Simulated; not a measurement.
# Lithium metal: optical mass, zero of ε₁ and infrared reflectivity from the computed plasma energy

## What is wanted

Infrared reflectance is a contact-free way to inspect lithium films, for instance on a battery's current collector. Interpreting it requires the reflectivity of the clean metal and the depth the light reaches. The working point is a photon energy of 0.25 eV, a wavelength of about 5 µm, at normal incidence. The optical mass and the energy at which $\varepsilon_1$ passes through zero follow from the same two computed inputs, the intraband plasma energy and the interband background.

## Model

**Intraband current.** Let a uniform field $\mathbf F e^{-i\omega t}$ act on electrons of band energy $E_{\mathbf k}$ and velocity $\mathbf v=\nabla_{\mathbf k}E_{\mathbf k}/\hbar$. The occupation is $f_0+f_1$. With one relaxation time $\tau$ (first approximation) and to first order in the field, the Boltzmann equation reads

$$\left(-i\omega+\frac1\tau\right)f_1=\frac{e}{\hbar}\,\mathbf F\cdot\nabla_{\mathbf k}f_0=e\,\mathbf F\cdot\mathbf v\,\frac{\partial f_0}{\partial E_{\mathbf k}} .$$

The current is $\mathbf j=-2e\int \mathbf v f_1\,d^3k/(2\pi)^3$. In a cubic crystal $v_iv_j$ averages to $\delta_{ij}v^2/3$, and for a sharp Fermi edge $-\partial f_0/\partial E_{\mathbf k}=\delta(E_{\mathbf k}-E_F)$. Hence

$$\sigma(\omega)=\frac{\varepsilon_0\omega_D^2\tau}{1-i\omega\tau},\qquad \omega_D^2=\frac{e^2}{12\pi^3\varepsilon_0}\int v^2\,\delta(E_{\mathbf k}-E_F)\,d^3k .$$

For free electrons the integral is $4\pi k_F^2v_F/\hbar=4\pi k_F^3/m_0$. With $n=k_F^3/3\pi^2$ this gives $\omega_p^2=ne^2/\varepsilon_0m_0$, as it should. The optical mass is defined by keeping that form for the real band, $\omega_D^2=ne^2/\varepsilon_0m_{opt}$, so that $m_{opt}/m_0=(\omega_p/\omega_D)^2$.

**Dielectric function.** Adding the interband part as a constant $\varepsilon_b$ (second approximation),

$$\varepsilon=\varepsilon_b+\frac{i\sigma}{\varepsilon_0\omega}=\varepsilon_b-\frac{\omega_D^2}{\omega^2+i\omega/\tau}.$$

With $E=\hbar\omega$ and $\Gamma=\hbar/\tau$, separating real and imaginary parts gives

$$\varepsilon_1=\varepsilon_b-\frac{(\hbar\omega_D)^2}{E^2+\Gamma^2},\qquad \varepsilon_2=\frac{(\hbar\omega_D)^2\,\Gamma}{E(E^2+\Gamma^2)} .$$

Setting $\varepsilon_1=0$ gives $E_s^2=(\hbar\omega_D)^2/\varepsilon_b-\Gamma^2$.

**Reflection and depth.** From here on $n$ also denotes the refractive index, in $n+i\kappa=\sqrt\varepsilon$. Then $n^2-\kappa^2=\varepsilon_1$, $2n\kappa=\varepsilon_2$ and $n^2+\kappa^2=|\varepsilon|$, so $\kappa^2=(|\varepsilon|-\varepsilon_1)/2$. Fresnel's formula for a thick sample gives

$$R=\frac{(n-1)^2+\kappa^2}{(n+1)^2+\kappa^2},\qquad 1-R=\frac{4n}{(n+1)^2+\kappa^2}.$$

The field decays as $e^{-\omega\kappa z/c}$ and the intensity as $e^{-4\pi\kappa z/\lambda}$, so $\delta=\lambda/4\pi\kappa$.

## Inputs

The cell is the measured one of the body-centred cubic phase. Starting structures of one or more of the runs came from the Crystallography Open Database. The damping is an assumed constant.

| quantity | symbol | value | unit | origin |
| --- | --- | --- | --- | --- |
| volume of the cell | $V$ | 21.61 | Å³ | from the cell |
| valence electrons in the cell: 1 Li × 1 | $N$ | 1 | – | counted from the periodic table |
| origin of the cell | $\text{cell}$ | measured (diffraction) | – | structure |
| k-point mesh of the sum over transitions (the ground-state density came from a 12×12×12 mesh) | $\mathbf{k}$ | 14×14×14 | – | setting of the run |
| intraband (Drude) plasma energy from the Fermi-surface average of the band velocities | $\hbar\omega_D$ | 6.573 | eV | computed [1] |
| interband part of ε₁ at zero frequency (vacuum's 1 included) | $\varepsilon_b$ | 1.432 | – | computed [1] |
| damping ħ/τ assumed in the calculation | $\Gamma$ | 0.05 | eV | setting of the run |
| photon energy | $E$ | 0.25 | eV | chosen condition |
| interband part of ε₁ at that energy | $\varepsilon_b(E)$ | 1.433 | – | computed [1] |
| interband part of ε₁ at the computed zero of ε₁ | $\varepsilon_b(E_0)$ | 0.9307 | – | computed [1] |
| smearing of the occupations | $\sigma_{occ}$ | 0.05 | eV | setting of the run |
| interband part of ε₂ at the chosen energy | $\varepsilon_2^{ib}$ | 6.9×10⁻⁶³ | – | computed [1] |

[1] Computed: unnamed code, DFT, PBE, plane-wave PAW, default files, scalar-relativistic, independent-particle optical response without local fields.

Constants: $\hbar^2/2m_0$ = 3.81 eV Å²; $e^2/4\pi\varepsilon_0$ = 14.4 eV Å; $\hbar$ = 6.5821×10⁻¹⁶ eV s; $hc$ = 1239.8 eV nm.

## Working

Electron density, with one valence electron per cell:

$$n=\frac{N}{V}=\frac{1}{21.61\ \text{Å}^3}=0.04627\ \text{Å}^{-3}$$

Free-electron plasma energy:

$$\hbar\omega_p=\sqrt{8\pi n\,\frac{e^2}{4\pi\varepsilon_0}\,\frac{\hbar^2}{2m_0}}=\sqrt{1.163\times14.4\times3.81}\ \text{eV}=7.988\ \text{eV}$$

The units under the root are Å⁻³ · eV Å · eV Å² = eV².

Optical mass:

$$\frac{m_{opt}}{m_0}=\left(\frac{7.988}{6.573}\right)^2=1.48$$

The electrons respond more sluggishly than free ones. Lithium's core has no p electrons, so the crystal potential acts strongly on p-like states and flattens the band towards the nearest zone faces.

Relaxation time implied by the assumed damping:

$$\tau=\frac{\hbar}{\Gamma}=\frac{6.5821\times10^{-16}\ \text{eV s}}{0.05\ \text{eV}}=13.2\ \text{fs}$$

Zero of $\varepsilon_1$, with the zero-frequency background:

$$E_s=\sqrt{\frac{6.573^2}{1.432}-0.05^2}\ \text{eV}=\sqrt{30.17-0.05^2}\ \text{eV}=5.49\ \text{eV}$$

Dielectric function at 0.25 eV, where $E^2+\Gamma^2=0.06500\ \text{eV}^2$:

$$\varepsilon_1=1.432-\frac{6.573^2}{0.06500}=-663.2$$

$$\varepsilon_2=\frac{6.573^2\times0.05}{0.25\times0.06500}=\frac{2.160}{0.25\times0.06500}=132.9$$

$$|\varepsilon|=\sqrt{663.2^2+132.9^2}=676.38$$

Optical constants:

$$\kappa=\sqrt{\frac{676.38+663.2}{2}}=25.88,\qquad n=\frac{132.9}{2\times25.88}=2.568$$

Absorbed share and penetration depth:

$$1-R=\frac{4\times2.568}{(2.568+1)^2+25.88^2}=0.0151$$

$$\delta=\frac{hc/E}{4\pi\kappa}=\frac{1239.8/0.25}{4\pi\times25.88}\ \text{nm}=15.2\ \text{nm}$$

| step | symbol | value | unit |
| --- | --- | --- | --- |
| valence-electron density | $n$ | 0.04627 | 1/Å³ |
| free-electron plasma energy | $\hbar\omega_p$ | 7.988 | eV |
| optical mass for the counted electrons | $m_{opt}$ | 1.48 | m₀ |
| relaxation time | $\tau$ | 13.2 | fs |
| screened plasma energy | $E_s$ | 5.49 | eV |
| real part of ε | $\varepsilon_1$ | −663.2 | – |
| imaginary part of ε | $\varepsilon_2$ | 132.9 | – |
| modulus of ε | $∣\varepsilon∣$ | 676.38 | – |
| extinction coefficient | $\kappa$ | 25.88 | – |
| refractive index | $n$ | 2.568 | – |
| absorbed share 1 − R | $1 - R$ | 0.0151 | – |
| depth at which the intensity falls to 1/e | $\delta$ | 15.2 | nm |

## Check against the full dielectric function

The reference is the same density-functional calculation (PBE, independent particles, no local fields) with the interband part kept as a function of frequency. It is not a measurement.

| quantity | model | reference value | unit | model less reference |
| --- | --- | --- | --- | --- |
| first zero of ε₁, against the full computed dielectric function (frequency-dependent interband part) | 5.49 | 6.79 (a) | eV | −1.30 (−19.1 %) |
| ε₁ at the chosen energy | −663.2 | −663.1 (a) | – | −0.10 (−0.0 %) |
| absorbed share, against Fresnel's formula on the full ε | 0.0151 | 0.0151 (a) | – | 0 (+0.0 %) |
| penetration depth, from the full ε | 15.2 | 15.2 (a) | nm | 0 (+0.0 %) |

(a) Full calculation, as in [1].

The three infrared quantities agree within rounding. Both sides share the same plasma energy and damping, so this confirms only that the interband part may be treated as a real constant at 0.25 eV. Interband absorption is negligible there: the tiny interband $\varepsilon_2$ among the inputs is a numerical tail of the broadening and amounts to zero. It does not test the predicted loss.

The zero of $\varepsilon_1$ is a real failure of the constant background: the estimate is 1.30 eV too low. The computed background is 1.432 at zero frequency but only 0.9307 at the computed zero, which lies above strong interband transitions. A background about 0.07 below one puts the zero 3 to 4 % above $\hbar\omega_D$, because $E_s$ goes as $\varepsilon_b^{-1/2}$. The computed zero of 6.79 eV does lie about 3 % above 6.573 eV. This agreement holds by construction: the two sides differ only in the frequency dependence of the interband part, so that dependence is the whole cause of the miss.

## Answer

- **Optical mass:** 1.48 $m_0$, for one electron per atom.
- **Zero of $\varepsilon_1$:** use the full calculation's 6.79 eV, not the constant-background estimate.
- **Reflectivity at 0.25 eV:** about 98 % (absorbed share 0.0151), on condition that the damping is 0.05 eV.
- **Penetration depth at 0.25 eV:** 15.2 nm. A film must be several times thicker than this for the thick-sample formula to hold.

## What limits the accuracy

**Damping limits the reflectivity.** For $\Gamma\ll E\ll\hbar\omega_D$ the formulas above reduce to $\kappa\approx\hbar\omega_D/E$ and $n\approx\hbar\omega_D\Gamma/2E^2$, so that

$$1-R\approx\frac{4n}{\kappa^2}\approx\frac{2\Gamma}{\hbar\omega_D},\qquad \delta\approx\frac{hc}{4\pi\hbar\omega_D}.$$

The absorbed share is proportional to $\Gamma$, while the depth hardly depends on it. Real damping varies with temperature, purity and frequency; a factor of two either way would put the absorbed share between roughly 0.8 and 3 %.

Surface collisions add to the loss. Scaling the free-electron Fermi velocity by the optical mass gives $\hbar v$ of roughly 6 eV Å, hence a mean free path $\hbar v/\Gamma$ of roughly 10 nm, comparable with $\delta$. A tarnished surface, which lithium quickly acquires in air, is outside the model.

**The plasma energy limits the mass and the depth.** The mass scales as $\omega_D^{-2}$ and the depth as $\omega_D^{-1}$. The full calculation puts the k-point sampling error of $\omega_D^2$ at only about 0.2 %, so the mesh is not the limit. Many-body changes of the band velocities are left out, and they would alter $\omega_D$ itself.

**To do better,** the assumed damping should be replaced by one that belongs to the film. Its dc resistivity $\rho$ gives a first value of the damping through $\Gamma=\hbar\varepsilon_0\omega_D^2\rho$, which follows from $\sigma(0)$. Ellipsometry at 0.25 eV on a clean surface under vacuum would measure the infrared response itself.

Run time: 2 s on 4 threads of Intel Xeon Platinum 8488C (Sapphire Rapids), shared host (SCF and optical response, PBE, Li, 1 atom, k-mesh 12×12×12, cutoff 420 eV, dense mesh 14×14×14).
